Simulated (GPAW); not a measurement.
# Local fields in the dielectric function of RbBr (Fm-3m), part 2 of 2

Aim: the dielectric function of RbBr (Fm-3m), with and without local fields.

GPAW 26.7.0; PBE and many-body steps on it, plane waves.

So far. Step 4 (ALDA response): The static value is 2.53. Step 5 (RPA response, local-field cutoff (8×8×8 mesh, 107 …): The static value is 2.82.

The database entry behind the starting cell differs from later determinations by our own check (about 0.5 % short), so it need not match the best structure at ambient conditions.

### 6. RPA response, fewer bands (8×8×8 mesh, 10 bands, screening to 50 eV, broadening 0.2 eV)

Level of this step: linear response, RPA, on PBE, plane waves, PAW (GPAW).

run.py reads:

```python
import json
import numpy as np
from gpaw.mpi import world
from gpaw.response.df import DielectricFunction

df = DielectricFunction('full.gpw',
    ecut=50,
    nbands=10,
    eta=0.2,
    frequencies={'type': 'nonlinear', 'domega0': 0.05, 'omega2': 10.0},
    intraband=False,
    txt='df.txt')
res = {'optical': {}, 'eels': []}
for d in 'x':
    y0, y = df.get_dielectric_function(direction=d, xc='RPA', filename=None)
    res['optical'][d] = [y0.real, y0.imag, y.real, y.imag]
res['w'] = df.get_frequencies()
for q_c in []:
    res['eels'].append(df.get_eels_spectrum(q_c=q_c, xc='RPA', filename=None))

if world.rank == 0:
    with open('result.json', 'w') as f:
        json.dump(res, f, default=lambda x: x.tolist())
```

Started as:

```
mpirun -n 4 gpaw python run.py
```

Numbers of over 12 decimals in the logs are rounded to 6 here.

The program printed:

```text
Using integrator: PointIntegrator
NonLinearFrequencyDescriptor(from 0.000 to 32.764 eV, 279 points)
Nonperiodic BCs:  [False False False]
Using integrator: PointIntegrator
NonLinearFrequencyDescriptor(from 0.000 to 32.764 eV, 279 points)
Nonperiodic BCs:  [False False False]

Calculating chi0 body with:
    Ground state adapter containing:
    Number of spins: 1
    Number of kpoints: 512
    Number of irreducible kpoints: 29
    Number of completely occupied states: 8
    Number of partially occupied states: 8
    Occupied states memory: 1.6875 M / cpu

[...]
Ground state adapter containing:
    Number of spins: 1
    Number of kpoints: 512
    Number of irreducible kpoints: 29
    Number of completely occupied states: 8
    Number of partially occupied states: 8
    Occupied states memory: 1.6875 M / cpu

    Linear response parametrization:
    Number of frequency points: 279
    Planewave cutoff: 50.0
    Number of bands: 10
    Number of planewaves: 59
    Broadening (eta): 0.2
Integrating chi0 head and wings.

Symmetries of q_c:
    Direct symmetries (Uq -> q): 48
    Indirect symmetries (TUq -> q): 0
In total 48 allowed symmetries.

  [... matrices ...]
29 groups of equivalent kpoints. 94.3359375% reduction.

Integral kind: spectral function wings
```

Run time: 9.3 s. Hardware: 4 MPI ranks of Intel Xeon Platinum 8488C (Sapphire Rapids), shared host; peak memory 1 GiB.

This step gave:

```
ε at zero frequency           : 1.721
the same without local fields : 1.772
```

### 7. RPA response, scissors (8×8×8 mesh, 107 bands, screening to 50 eV, broadening 0.2 eV)

Changes to run.py since step 6:

```diff
@@ -7,3 +7,3 @@
     ecut=50,
-    nbands=10,
+    nbands=107,
     eta=0.2,
@@ -11,2 +11,3 @@
     intraband=False,
+    eshift=1.5,
     txt='df.txt')
```

Started as:

```
mpirun -n 4 gpaw python run.py
```

The program printed:

```text
Using integrator: PointIntegrator
NonLinearFrequencyDescriptor(from 0.000 to 90.317 eV, 382 points)
Nonperiodic BCs:  [False False False]
Using integrator: PointIntegrator
NonLinearFrequencyDescriptor(from 0.000 to 90.317 eV, 382 points)
Nonperiodic BCs:  [False False False]

Calculating chi0 body with:
    Ground state adapter containing:
    Number of spins: 1
    Number of kpoints: 512
    Number of irreducible kpoints: 29
    Number of completely occupied states: 8
    Number of partially occupied states: 8
    Occupied states memory: 1.6875 M / cpu

[...]
Ground state adapter containing:
    Number of spins: 1
    Number of kpoints: 512
    Number of irreducible kpoints: 29
    Number of completely occupied states: 8
    Number of partially occupied states: 8
    Occupied states memory: 1.6875 M / cpu

    Linear response parametrization:
    Number of frequency points: 382
    Planewave cutoff: 50.0
    Number of bands: 107
    Number of planewaves: 59
    Broadening (eta): 0.2
Integrating chi0 head and wings.

Symmetries of q_c:
    Direct symmetries (Uq -> q): 48
    Indirect symmetries (TUq -> q): 0
In total 48 allowed symmetries.

  [... matrices ...]
29 groups of equivalent kpoints. 94.3359375% reduction.

Integral kind: spectral function wings
```

Run time: 16 s. Hardware: 4 MPI ranks; peak memory 1.2 GiB; 61 s of CPU time.

This step gave:

```yaml
eps_at_zero_frequency: 2.187
the_same_without_local_fields: 2.563
```

The static value is 2.19.

### 8. RPA response, q off the mesh (8×8×8 mesh, 107 bands, screening to 30 eV, broadening 0.2 eV)

Changes to run.py since step 7:

```diff
@@ -6,3 +6,3 @@
 df = DielectricFunction('full.gpw',
-    ecut=50,
+    ecut=30,
     nbands=107,
@@ -11,3 +11,2 @@
     intraband=False,
-    eshift=1.5,
     txt='df.txt')
@@ -18,3 +17,3 @@
 res['w'] = df.get_frequencies()
-for q_c in []:
+for q_c in [[0.137, 0, 0]]:
     res['eels'].append(df.get_eels_spectrum(q_c=q_c, xc='RPA', filename=None))
```

Started as:

```
mpirun -n 4 gpaw python run.py
```

The program printed:

```text
Using integrator: PointIntegrator
NonLinearFrequencyDescriptor(from 0.000 to 90.317 eV, 382 points)
Nonperiodic BCs:  [False False False]
Using integrator: PointIntegrator
NonLinearFrequencyDescriptor(from 0.000 to 90.317 eV, 382 points)
Nonperiodic BCs:  [False False False]

Calculating chi0 body with:
    Ground state adapter containing:
    Number of spins: 1
    Number of kpoints: 512
    Number of irreducible kpoints: 29
    Number of completely occupied states: 8
    Number of partially occupied states: 8
    Occupied states memory: 1.6875 M / cpu

[...]
Number of frequency points: 382
    Planewave cutoff: 30.0
    Number of bands: 107
    Number of planewaves: 27
    Broadening (eta): 0.2
    comm.size: 4
    kncomm.size: 4
    blockcomm.size: 1

    Memory estimate of potentially large arrays:
        chi0_wGG: 4.249237 M / cpu
Integrating chi0 body.

Symmetries of q_c:
    Direct symmetries (Uq -> q): 6
    Indirect symmetries (TUq -> q): 0
In total 6 allowed symmetries.

  [... matrices ...]
120 groups of equivalent kpoints. 76.5625% reduction.

Integral kind: spectral function

--- the script ended with ---
ValueError: Requested k-point is not on the grid. Please check that your q-points of interest are commensurate with the k-point grid.
```

The job ended after 23 s (4 MPI ranks; peak memory 1.1 GiB).

The run stopped with an error after 23 s.

The program's words: ValueError: Requested k-point is not on the grid. Please check that your q-points of interest are commensurate with the k-point grid.

The fault put into this input: q off the mesh.

### 9. The runs together

Times are wall times on 4 MPI ranks of Intel Xeon Platinum 8488C (Sapphire Rapids), shared host, good to a factor of about two.

| run | ε(0) | without local fields | time |
| --- | --- | --- | --- |
| RPA response | 2.36 | 2.82 | 70 s |
| ALDA response | 2.53 | 2.82 | 25 s |
| RPA response, local-field cutoff (8×8×8 mesh, 107 bands, screening to 5 eV, broadening 0.2 eV) | 2.82 | 2.82 | 21 s |
| RPA response, fewer bands (8×8×8 mesh, 10 bands, screening to 50 eV, broadening 0.2 eV) | 1.72 | 1.77 | 9.3 s |
| RPA response, scissors (8×8×8 mesh, 107 bands, screening to 50 eV, broadening 0.2 eV) | 2.19 | 2.56 | 16 s |

### 10. Summary of results

```
RPA response                                                                                   : ε(0) 2.36
ALDA response                                                                                  : ε(0) 2.53
RPA response, local-field cutoff (8×8×8 mesh, 107 bands, screening to 5 eV, broadening 0.2 eV) : ε(0) 2.82
RPA response, fewer bands (8×8×8 mesh, 10 bands, screening to 50 eV, broadening 0.2 eV)        : ε(0) 1.72
RPA response, scissors (8×8×8 mesh, 107 bands, screening to 50 eV, broadening 0.2 eV)          : ε(0) 2.19
```

In words: In the optical limit the electronic ε(0) is 2.36, against 2.82 without local fields. ALDA response: ε(0) = 2.53. RPA response, local-field cutoff (8×8×8 mesh, 107 bands, screening to 5 eV, broadening 0.2 eV): ε(0) = 2.82. RPA response, fewer bands (8×8×8 mesh, 10 bands, screening to 50 eV, broadening 0.2 eV): ε(0) = 1.72. RPA response, scissors (8×8×8 mesh, 107 bands, screening to 50 eV, broadening 0.2 eV): ε(0) = 2.19. ε(0) converges slowly with a Γ-centred mesh, and this one is not shown settled. Unless a shift is named, the levels are those of the density functional, and only a kernel with a long-range part can bind an exciton.

[Paths, hosts, dates, memory and timing lines, banners, echoed tables and standing remarks are left out of the program output.]

[Logs are printed without paths, hosts, clocks, repeated set-up lines and the standing remarks that a program may print on its own settings, such as how far it seeks lower states.]

[Runs of the session that timed out or met a known fault of the program may be left out.]

[Hosts, paths, dates, database ids (printed as entryN), source tags and the programs' standing remarks are cut or masked in the printed files.]
